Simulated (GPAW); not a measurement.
The Cl K edge of atom 2 in CdCl2 (R-3m), with 3 Cd at 2.66 Å (pyramidal, site symmetry 3m), was computed in 2 ways: full core hole (charged cell) and no core hole. Program and functional: GPAW, LDA, Gaussian full width 0.9 eV up to 4 eV, rising linearly to 3.5 eV at 25 eV; cells of 3 and 12 atoms (the run without a hole in the smaller).

Each run is counted from its own lowest empty level or Fermi level and scaled to a mean of 1 over its first 20 eV.

```tsv
E (eV)	run 1	run 2
-2.0	0.00	0.00
-1.5	0.00	0.00
-1.0	0.00	0.00
-0.5	0.00	0.00
0.0	0.06	0.04
0.5	0.37	0.27
1.0	1.49	1.28
1.5	2.40	2.69
2.0	1.12	1.62
2.5	0.16	0.26
3.0	0.07	0.13
3.5	0.30	0.40
4.0	0.71	0.73
4.5	1.06	0.93
5.0	1.27	1.18
5.5	1.62	1.65
6.0	1.84	2.04
6.5	1.87	2.10
7.0	1.91	2.02
7.5	1.56	1.73
8.0	0.95	1.23
8.5	0.58	0.88
9.0	0.48	0.73
9.5	0.45	0.62
10.0	0.43	0.55
10.5	0.44	0.55
11.0	0.49	0.60
11.5	0.55	0.61
12.0	0.60	0.59
12.5	0.66	0.56
13.0	0.72	0.56
13.5	0.78	0.60
14.0	0.84	0.66
14.5	0.92	0.74
15.0	1.03	0.84
15.5	1.17	0.94
16.0	1.31	1.05
16.5	1.42	1.14
17.0	1.47	1.20
17.5	1.45	1.22
18.0	1.37	1.20
18.5	1.26	1.15
19.0	1.16	1.09
19.5	1.08	1.02
20.0	1.03	0.97
20.5	1.01	0.94
21.0	1.02	0.92
21.5	1.03	0.93
22.0	1.03	0.93
22.5	1.03	0.93
23.0	1.02	0.91
23.5	1.02	0.90
24.0	1.03	0.88
24.5	1.05	0.88
25.0	1.10	0.90
25.5	1.15	0.93
26.0	1.20	0.97
26.5	1.25	1.02
27.0	1.29	1.07
27.5	1.31	1.11
28.0	1.32	1.15
28.5	1.32	1.18
29.0	1.31	1.20
29.5	1.29	1.20
30.0	1.26	1.19
30.5	1.23	1.18
31.0	1.20	1.16
31.5	1.17	1.13
32.0	1.14	1.11
```

The database entry behind the starting cell has ideal inner coordinates that were not refined, so it need not match the best structure at ambient conditions.

Which run is which?

Run 1: full core hole (charged cell) (area from −2 to 6 eV 5.8, main maxima 1.5 eV (2.40), 6.9 eV (1.92) and 17.1 eV (1.48)). Run 2: no core hole (area from −2 to 6 eV 6.1, main maxima 1.6 eV (2.70), 6.4 eV (2.11), 11.4 eV (0.61) and 17.4 eV (1.22)). With each curve scaled to its own mean, the area from −2 to 6 eV with the hole is 5.8 against 6.1, and the centre of weight from −1 to 20 eV moves by +0.6 eV (first and strongest maxima below 20 eV: 1.6 eV (2.70), 6.4 eV (2.11) and 17.4 eV (1.22) without the hole, 1.5 eV (2.40), 6.9 eV (1.92) and 17.1 eV (1.48) with it); the shape changes all the same, by 16 % r.m.s.

Measured cost of the runs behind these results (GPAW, LDA, CdCl2, cutoff 430 eV), all on 4 MPI ranks of Arm Neoverse V2, shared host:

| run | atoms | k-mesh | spectrum's k-mesh | empty bands | core hole | wall time |
| --- | --- | --- | --- | --- | --- | --- |
| SCF | 3 | 8×8×8 | – | – | – | 30 s |
| core-level spectrum | 3 | 8×8×8 | 7×7×7 | 48 | – | 88 s |
| core-level spectrum | 12 | 3×3×3 | 4×4×4 | 180 | FCH | 5.1 min |

[Banner, clock and machine lines of the logs are left out without a mark of their own.]

[Logs are printed without paths, hosts, clocks, repeated set-up lines and the standing remarks that a program may print on its own settings, such as how far it seeks lower states.]

[Hosts, paths, dates, database ids (printed as entryN), source tags and the programs' standing remarks are cut or masked in the printed files.]

[Lists of maxima count a maximum above −3 eV only where it reaches 4 % of the highest in the window and stands out from its surroundings by 2 % of it (1.5 % where it reaches 55 %); shoulders and weaker maxima are passed over, and of the rest the first, up to two pre-edge ones and the few strongest are named.]
